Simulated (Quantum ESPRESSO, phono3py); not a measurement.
# MgO (Fm-3m): thermal conductivity from displaced supercells, part 5 of 11

Aim: the lattice thermal conductivity of MgO, from forces on displaced supercells.

Experimental results on record:
- thermal conductivity 60 W/m/K near room temperature (given in “Combining the AFLOW GIBBS and Elastic Libraries to efficiently and robustly screen thermo-mechanical properties of solids”, 2017, arXiv:1611.05714)
- thermal conductivity 60 W/m/K near room temperature (given in “Predicting the lattice thermal conductivity of solids by solving the Boltzmann transport equation: AFLOW - AAPL an automated, accurate and efficient framework”, 2017, arXiv:1611.05481)

Quantum ESPRESSO 7.5 and phono3py 4.10.0; DFT LDA, scalar-relativistic, plane waves, GBRV ultrasoft pseudopotentials (the session's first sound run).

So far, mean eps_inf: step 5 (zone-centre response) 3.19.

The database entry behind the starting cell differs from later determinations by our own check (about 0.1 % long), so it need not match the best structure at ambient conditions.

## (6) Forces on a displaced cell, displacement 0.02 Å, order of constants 2

One atom (for the harmonic constants) or a pair of atoms (for the cubic ones) is moved by a few hundredths of an ångström; the forces on all atoms give a column of force constants. The threshold is tight because the forces are small.

System of this step: MgO. The cell holds 54 atoms: 27 Mg and 27 O. Its edges and angles: a = 8.829 Å, b = 8.829 Å, c = 8.829 Å, α = 60.0°, β = 60.0°, γ = 60.0°. It derives from MgO, repeated 3×3×3.

Input file disp-00001.in:

```
&CONTROL
  calculation = 'scf'
  prefix      = 'x'
  outdir      = './tmp'
  pseudo_dir  = './pseudo'
  tprnfor     = .true.
  disk_io     = 'none'
/
&SYSTEM
  ibrav       = 0
  nat         = 54
  ntyp        = 2
  ecutwfc     = 45.0
  ecutrho     = 270.0
  occupations = 'fixed'
  nbnd        = 218
/
&ELECTRONS
  conv_thr         = 1.0d-11
  mixing_beta      = 0.7
  electron_maxstep = 100
/
ATOMIC_SPECIES
 Mg     24.3050  Mg.upf
 O      15.9990  O.upf
CELL_PARAMETERS angstrom
     0.000000000    6.243000000    6.243000000
     6.243000000    0.000000000    6.243000000
     6.243000000    6.243000000    0.000000000
ATOMIC_POSITIONS crystal
 Mg     0.002265279   0.000000000   0.000000000
 Mg     0.333333333   0.000000000   0.000000000
 Mg     0.666666667   0.000000000   0.000000000
 Mg     0.000000000   0.333333333   0.000000000
 Mg     0.333333333   0.333333333   0.000000000
 Mg     0.666666667   0.333333333   0.000000000
 Mg     0.000000000   0.666666667   0.000000000
 Mg     0.333333333   0.666666667   0.000000000
 Mg     0.666666667   0.666666667   0.000000000
 Mg     0.000000000   0.000000000   0.333333333
 Mg     0.333333333   0.000000000   0.333333333
 Mg     0.666666667   0.000000000   0.333333333
 Mg     0.000000000   0.333333333   0.333333333
 Mg     0.333333333   0.333333333   0.333333333
 Mg     0.666666667   0.333333333   0.333333333
 Mg     0.000000000   0.666666667   0.333333333
 Mg     0.333333333   0.666666667   0.333333333
 Mg     0.666666667   0.666666667   0.333333333
 Mg     0.000000000   0.000000000   0.666666667
 Mg     0.333333333   0.000000000   0.666666667
 Mg     0.666666667   0.000000000   0.666666667
 Mg     0.000000000   0.333333333   0.666666667
 Mg     0.333333333   0.333333333   0.666666667
 Mg     0.666666667   0.333333333   0.666666667
 Mg     0.000000000   0.666666667   0.666666667
 Mg     0.333333333   0.666666667   0.666666667
 Mg     0.666666667   0.666666667   0.666666667
 O      0.166666667   0.166666667   0.166666667
 O      0.500000000   0.166666667   0.166666667
 O      0.833333333   0.166666667   0.166666667
 O      0.166666667   0.500000000   0.166666667
 O      0.500000000   0.500000000   0.166666667
 O      0.833333333   0.500000000   0.166666667
 O      0.166666667   0.833333333   0.166666667
 O      0.500000000   0.833333333   0.166666667
 O      0.833333333   0.833333333   0.166666667
 O      0.166666667   0.166666667   0.500000000
 O      0.500000000   0.166666667   0.500000000
 O      0.833333333   0.166666667   0.500000000
 O      0.166666667   0.500000000   0.500000000
 O      0.500000000   0.500000000   0.500000000
 O      0.833333333   0.500000000   0.500000000
 O      0.166666667   0.833333333   0.500000000
 O      0.500000000   0.833333333   0.500000000
 O      0.833333333   0.833333333   0.500000000
 O      0.166666667   0.166666667   0.833333333
 O      0.500000000   0.166666667   0.833333333
 O      0.833333333   0.166666667   0.833333333
 O      0.166666667   0.500000000   0.833333333
 O      0.500000000   0.500000000   0.833333333
 O      0.833333333   0.500000000   0.833333333
 O      0.166666667   0.833333333   0.833333333
 O      0.500000000   0.833333333   0.833333333
 O      0.833333333   0.833333333   0.833333333
K_POINTS automatic
 3 3 3 0 0 0
```

Started as:

```sh
$ OMP_NUM_THREADS=1 mpirun -n 4 pw.x -nk 4 -in disp-00001.in > disp-00001.out
```

The program printed:

```text
[banner, memory and clock lines left out]
Program PWSCF v.7.5

     Message from routine setup:
     using ibrav=0 with symmetry is DISCOURAGED, use correct ibrav instead

     G-vector sticks info

     bravais-lattice index     =            0
     lattice parameter (alat)  =      16.6843  a.u.
     unit-cell volume          =    3284.0261 (a.u.)^3
     number of atoms/cell      =           54
     number of atomic types    =            2
     number of electrons       =       432.00
     number of Kohn-Sham states=          218
     kinetic-energy cutoff     =      45.0000  Ry
     charge density cutoff     =     270.0000  Ry
     scf convergence threshold =      1.0E-11
     mixing beta               =       0.7000
     number of iterations used =            8  plain     mixing
     Exchange-correlation= SLA  PZ   NOGX NOGC
                           (   1   1   0   0   0   0   0)

     celldm(1)=  16.684270  celldm(2)=   0.000000  celldm(3)=   0.000000
     celldm(4)=   0.000000  celldm(5)=   0.000000  celldm(6)=   0.000000

     crystal axes: (cart. coord. in units of alat)
               a(1) = (   0.000000   0.707107   0.707107 )
               a(2) = (   0.707107   0.000000   0.707107 )
               a(3) = (   0.707107   0.707107   0.000000 )

     reciprocal axes: (cart. coord. in units 2 pi/alat)
               b(1) = ( -0.707107  0.707107  0.707107 )
               b(2) = (  0.707107 -0.707107  0.707107 )
               b(3) = (  0.707107  0.707107 -0.707107 )

     PseudoPot. # 1 for Mg read from file:
     ./pseudo/Mg.upf
     Pseudo is Ultrasoft, Zval = 10.0
     Using radial grid of  821 points,  7 beta functions with:
                l(1) =   0
                l(2) =   0
                l(3) =   0
                l(4) =   1
                l(5) =   1
                l(6) =   2
                l(7) =   2
     Q(r) pseudized with  8 coefficients,  rinner =    1.200   1.200   1.200
                                                       1.200   1.200

     PseudoPot. # 2 for O  read from file:
     ./pseudo/O.upf
     Pseudo is Ultrasoft + core correction, Zval =  6.0
     Using radial grid of  737 points,  5 beta functions with:
                l(1) =   0
                l(2) =   0
                l(3) =   1
                l(4) =   1
                l(5) =   2
     Q(r) pseudized with  8 coefficients,  rinner =    0.900   0.900   0.900
                                                       0.900   0.900

     atomic species   valence    mass     pseudopotential
     Mg               10.00    24.30500     Mg( 1.00)
     O                 6.00    15.99900     O ( 1.00)

      4 Sym. Ops. (no inversion) found

   Cartesian axes

     site n.     atom                  positions (alat units)
         1        Mg     tau(   1) = (   0.0000000   0.0016018   0.0016018  )
         2        Mg     tau(   2) = (   0.0000000   0.2357023   0.2357023  )
         3        Mg     tau(   3) = (   0.0000000   0.4714045   0.4714045  )
         4        Mg     tau(   4) = (   0.2357023   0.0000000   0.2357023  )
         5        Mg     tau(   5) = (   0.2357023   0.2357023   0.4714045  )
         6        Mg     tau(   6) = (   0.2357023   0.4714045   0.7071068  )
         7        Mg     tau(   7) = (   0.4714045   0.0000000   0.4714045  )
         8        Mg     tau(   8) = (   0.4714045   0.2357023   0.7071068  )
         9        Mg     tau(   9) = (   0.4714045   0.4714045   0.9428090  )
        10        Mg     tau(  10) = (   0.2357023   0.2357023   0.0000000  )
        11        Mg     tau(  11) = (   0.2357023   0.4714045   0.2357023  )
        12        Mg     tau(  12) = (   0.2357023   0.7071068   0.4714045  )
        13        Mg     tau(  13) = (   0.4714045   0.2357023   0.2357023  )
        14        Mg     tau(  14) = (   0.4714045   0.4714045   0.4714045  )
        15        Mg     tau(  15) = (   0.4714045   0.7071068   0.7071068  )
        16        Mg     tau(  16) = (   0.7071068   0.2357023   0.4714045  )
[...]
20        Mg     tau(  20) = (   0.4714045   0.7071068   0.2357023  )
        21        Mg     tau(  21) = (   0.4714045   0.9428090   0.4714045  )
        22        Mg     tau(  22) = (   0.7071068   0.4714045   0.2357023  )
        23        Mg     tau(  23) = (   0.7071068   0.7071068   0.4714045  )
        24        Mg     tau(  24) = (   0.7071068   0.9428090   0.7071068  )
        25        Mg     tau(  25) = (   0.9428090   0.4714045   0.4714045  )
        26        Mg     tau(  26) = (   0.9428090   0.7071068   0.7071068  )
        27        Mg     tau(  27) = (   0.9428090   0.9428090   0.9428090  )
        28        O      tau(  28) = (   0.2357023   0.2357023   0.2357023  )
        29        O      tau(  29) = (   0.2357023   0.4714045   0.4714045  )
        30        O      tau(  30) = (   0.2357023   0.7071068   0.7071068  )
        31        O      tau(  31) = (   0.4714045   0.2357023   0.4714045  )
        32        O      tau(  32) = (   0.4714045   0.4714045   0.7071068  )
        33        O      tau(  33) = (   0.4714045   0.7071068   0.9428090  )
        34        O      tau(  34) = (   0.7071068   0.2357023   0.7071068  )
        35        O      tau(  35) = (   0.7071068   0.4714045   0.9428090  )
        36        O      tau(  36) = (   0.7071068   0.7071068   1.1785113  )
        37        O      tau(  37) = (   0.4714045   0.4714045   0.2357023  )
        38        O      tau(  38) = (   0.4714045   0.7071068   0.4714045  )
        39        O      tau(  39) = (   0.4714045   0.9428090   0.7071068  )
        40        O      tau(  40) = (   0.7071068   0.4714045   0.4714045  )
        41        O      tau(  41) = (   0.7071068   0.7071068   0.7071068  )
        42        O      tau(  42) = (   0.7071068   0.9428090   0.9428090  )
        43        O      tau(  43) = (   0.9428090   0.4714045   0.7071068  )
[...]
47        O      tau(  47) = (   0.7071068   0.9428090   0.4714045  )
        48        O      tau(  48) = (   0.7071068   1.1785113   0.7071068  )
        49        O      tau(  49) = (   0.9428090   0.7071068   0.4714045  )
        50        O      tau(  50) = (   0.9428090   0.9428090   0.7071068  )
        51        O      tau(  51) = (   0.9428090   1.1785113   0.9428090  )
        52        O      tau(  52) = (   1.1785113   0.7071068   0.7071068  )
        53        O      tau(  53) = (   1.1785113   0.9428090   0.9428090  )
        54        O      tau(  54) = (   1.1785113   1.1785113   1.1785113  )

     number of k points=     8
                       cart. coord. in units 2pi/alat
[...]
estimated scf accuracy    <       0.05114319 Ry

     iteration #  4     ecut=    45.00 Ry     beta= 0.70
     Davidson diagonalization with overlap
     ethr =  1.18E-05,  avg # of iterations =  3.0

     total energy              =   -4255.84652617 Ry
     estimated scf accuracy    <       0.02796878 Ry

     iteration #  5     ecut=    45.00 Ry     beta= 0.70
     Davidson diagonalization with overlap
     ethr =  6.47E-06,  avg # of iterations =  2.0

     total energy              =   -4255.85401554 Ry
     estimated scf accuracy    <       0.00134914 Ry

     iteration #  6     ecut=    45.00 Ry     beta= 0.70
     Davidson diagonalization with overlap
     ethr =  3.12E-07,  avg # of iterations =  2.0

     total energy              =   -4255.85396332 Ry
     estimated scf accuracy    <       0.00026762 Ry

     iteration #  7     ecut=    45.00 Ry     beta= 0.70
     Davidson diagonalization with overlap
     ethr =  6.19E-08,  avg # of iterations =  2.0

     total energy              =   -4255.85405479 Ry
     estimated scf accuracy    <       0.00004764 Ry

     iteration #  8     ecut=    45.00 Ry     beta= 0.70
     Davidson diagonalization with overlap
     ethr =  1.10E-08,  avg # of iterations =  2.0

     total energy              =   -4255.85405311 Ry
     estimated scf accuracy    <       0.00001003 Ry

     iteration #  9     ecut=    45.00 Ry     beta= 0.70
     Davidson diagonalization with overlap
     ethr =  2.32E-09,  avg # of iterations =  2.0

     total energy              =   -4255.85405456 Ry
     estimated scf accuracy    <       0.00000024 Ry

     iteration # 10     ecut=    45.00 Ry     beta= 0.70
     Davidson diagonalization with overlap
     ethr =  5.59E-11,  avg # of iterations =  3.0

     total energy              =   -4255.85405468 Ry
     estimated scf accuracy    <       0.00000007 Ry

     iteration # 11     ecut=    45.00 Ry     beta= 0.70
     Davidson diagonalization with overlap
     ethr =  1.53E-11,  avg # of iterations =  1.0

     total energy              =   -4255.85405466 Ry
     estimated scf accuracy    <       0.00000004 Ry

     iteration # 12     ecut=    45.00 Ry     beta= 0.70
     Davidson diagonalization with overlap
     ethr =  1.02E-11,  avg # of iterations =  2.0

     total energy              =   -4255.85405467 Ry
     estimated scf accuracy    <          6.5E-11 Ry

     iteration # 13     ecut=    45.00 Ry     beta= 0.70
     Davidson diagonalization with overlap
     ethr =  1.00E-13,  avg # of iterations =  2.0

     total energy              =   -4255.85405467 Ry
     estimated scf accuracy    <          1.5E-10 Ry

     iteration # 14     ecut=    45.00 Ry     beta= 0.70
     Davidson diagonalization with overlap
     ethr =  1.00E-13,  avg # of iterations =  2.0

     End of self-consistent calculation

          k = 0.0000 0.0000 0.0000 ( 16625 PWs)   bands (ev):

   -63.4513 -63.4454 -63.4431 -63.4420 -63.4414 -63.4412 -63.4390 -63.4372
   -63.4367 -63.4357 -63.4355 -63.4338 -63.4332 -63.4330 -63.4328 -63.4328
   -63.4327 -63.4327 -63.4315 -63.4310 -63.4273 -63.4265 -63.4262 -63.4255
   -63.4245 -63.4240 -63.4177 -30.9395 -30.9386 -30.9382 -30.9360 -30.9349
   -30.9342 -30.9324 -30.9317 -30.9291 -30.9282 -30.9275 -30.9266 -30.9260
   -30.9256 -30.9248 -30.9246 -30.9245 -30.9238 -30.9235 -30.9235 -30.9234
   -30.9221 -30.9217 -30.9214 -30.9192 -30.9191 -30.9187 -30.9185 -30.9176
   -30.9170 -30.9167 -30.9166 -30.9159 -30.9151 -30.9149 -30.9123 -30.9122
   -30.9114 -30.8859 -30.8846 -30.8843 -30.8837 -30.8835 -30.8823 -30.8818
   -30.8814 -30.8809 -30.8808 -30.8806 -30.8804 -30.8780 -30.8775 -30.8764
   -30.8759 -30.8755 -30.8751 -30.8751 -30.8739 -30.8735 -30.8726 -30.8717
   -30.8716 -30.8660 -30.8659 -30.8654 -30.8651 -30.8631 -30.8628 -30.8616
   -30.8615 -30.8613 -30.8609 -30.8606 -30.8604 -30.8589 -30.8586 -30.8584
   -30.8583 -30.8528 -30.8518 -30.8510  -9.2598  -8.2137  -8.2029  -8.2017
    -8.2003  -8.2002  -8.2002  -8.1976  -8.1882  -7.9789  -7.9783  -7.9733
    -7.9733  -7.9679  -7.9675  -7.5581  -7.5502  -7.5414  -7.5400  -7.5394
[...]
12.9385  15.7358

          k = 0.2357 0.2357-0.2357 ( 16730 PWs)   bands (ev):

[...]
13.6779  14.9660

          k = 0.4714 0.0000-0.0000 ( 16745 PWs)   bands (ev):

[...]
13.9194  15.7766

          k =-0.0000-0.4714 0.4714 ( 16768 PWs)   bands (ev):

[...]
14.5907  15.0410

          k = 0.2357 0.2357 0.2357 ( 16730 PWs)   bands (ev):

[...]
13.6779  14.9660

          k = 0.0000 0.4714-0.0000 ( 16745 PWs)   bands (ev):

[...]
13.9194  15.7765

          k =-0.4714 0.0000-0.4714 ( 16768 PWs)   bands (ev):

[...]
14.5907  15.0395

          k = 0.0000 0.4714 0.4714 ( 16768 PWs)   bands (ev):

[...]
4.2283   4.2286   4.4318   4.4681   4.4681   5.0897   5.0898   5.0926
     5.0926   5.6955   5.6955   5.6956   5.6956   5.8913   5.8916   6.0522
     6.0526   6.0965   6.1015   6.1016   6.1021   6.1024   6.1820   6.1923
     6.1925   6.2634   6.2828   6.2828   6.3541   6.3545   6.3856   6.3856
     6.3871   6.3872   6.5279   6.6001   6.6005   6.6006   6.6006   6.7227
     6.7229   6.8919   6.8928   6.9137   6.9138   6.9521   6.9522   6.9524
     6.9528   7.1275   7.1296   7.1296   7.1300   7.1329   7.1348   7.3225
     7.3667   7.3668   7.4623   7.4776   7.4785   7.4917   7.4923   7.7422
    14.5907  15.0410

     highest occupied, lowest unoccupied level (ev):     7.9023   12.9385

!    total energy              =   -4255.85405467 Ry
     estimated scf accuracy    <          6.5E-12 Ry

     The total energy is the sum of the following terms:
     one-electron contribution =   -2300.47441410 Ry
     hartree contribution      =    1280.03331246 Ry
     xc contribution           =    -645.94268023 Ry
     ewald contribution        =   -2589.47027279 Ry

     convergence has been achieved in  14 iterations

     Forces acting on atoms (cartesian axes, Ry/au):

     atom    1 type  1   force =     0.00000000   -0.00676108   -0.00676108
     atom    2 type  1   force =     0.00000000    0.00132777    0.00132777
     atom    3 type  1   force =    -0.00000000    0.00128767    0.00128767
     atom    4 type  1   force =     0.00098506   -0.00025783    0.00032553
     atom    5 type  1   force =     0.00000050    0.00018417    0.00018639
     atom    6 type  1   force =    -0.00097792    0.00032614   -0.00024901
     atom    7 type  1   force =     0.00097792   -0.00024901    0.00032614
     atom    8 type  1   force =    -0.00098506    0.00032553   -0.00025783
     atom    9 type  1   force =    -0.00000050    0.00018639    0.00018417
     atom   10 type  1   force =     0.00098506    0.00032553   -0.00025783
     atom   11 type  1   force =     0.00000050    0.00018639    0.00018417
     atom   12 type  1   force =    -0.00097792   -0.00024901    0.00032614
     atom   13 type  1   force =     0.00023453   -0.00004820   -0.00004820
     atom   14 type  1   force =    -0.00023232   -0.00004809   -0.00004809
     atom   15 type  1   force =    -0.00000124    0.00010630    0.00010630
     atom   16 type  1   force =     0.00000000   -0.00065984   -0.00065141
[...]
atom   47 type  2   force =     0.00000000   -0.00033188   -0.00033406
     atom   48 type  2   force =     0.00000000    0.00080929    0.00072203
     atom   49 type  2   force =    -0.00019379    0.00000102   -0.00013994
     atom   50 type  2   force =     0.00019366   -0.00013851    0.00000081
     atom   51 type  2   force =     0.00000040    0.00014504    0.00014669
     atom   52 type  2   force =     0.00000913    0.00072492    0.00072492
     atom   53 type  2   force =     0.00034361   -0.00019592   -0.00019592
     atom   54 type  2   force =    -0.00033852   -0.00019444   -0.00019444

     Total force =     0.010946     Total SCF correction =     0.000003
     Message from routine punch:
     Nothing written, as per user request (disk_io='none')
```

The job ended after 17 min (4 MPI ranks of Arm Neoverse N1, shared host; 69 min of CPU time).

Numbers from this step:

```
gap on the k-mesh : 5.036 eV
```

At this level the gap is 5.04 eV on the k-mesh of the self-consistent run, which can miss the band edges.

(Part 5 of 11 ends here.)

[Logs are printed without paths, hosts, clocks, repeated set-up lines and the standing remarks that a program may print on its own settings, such as how far it seeks lower states.]

[Hosts, paths, dates, database ids (printed as entryN), source tags and the programs' standing remarks are cut or masked in the printed files.]

[A step with changed settings may run another functional than the one named; its input shows which.]

[Of the runs on displaced cells, only some may be shown.]
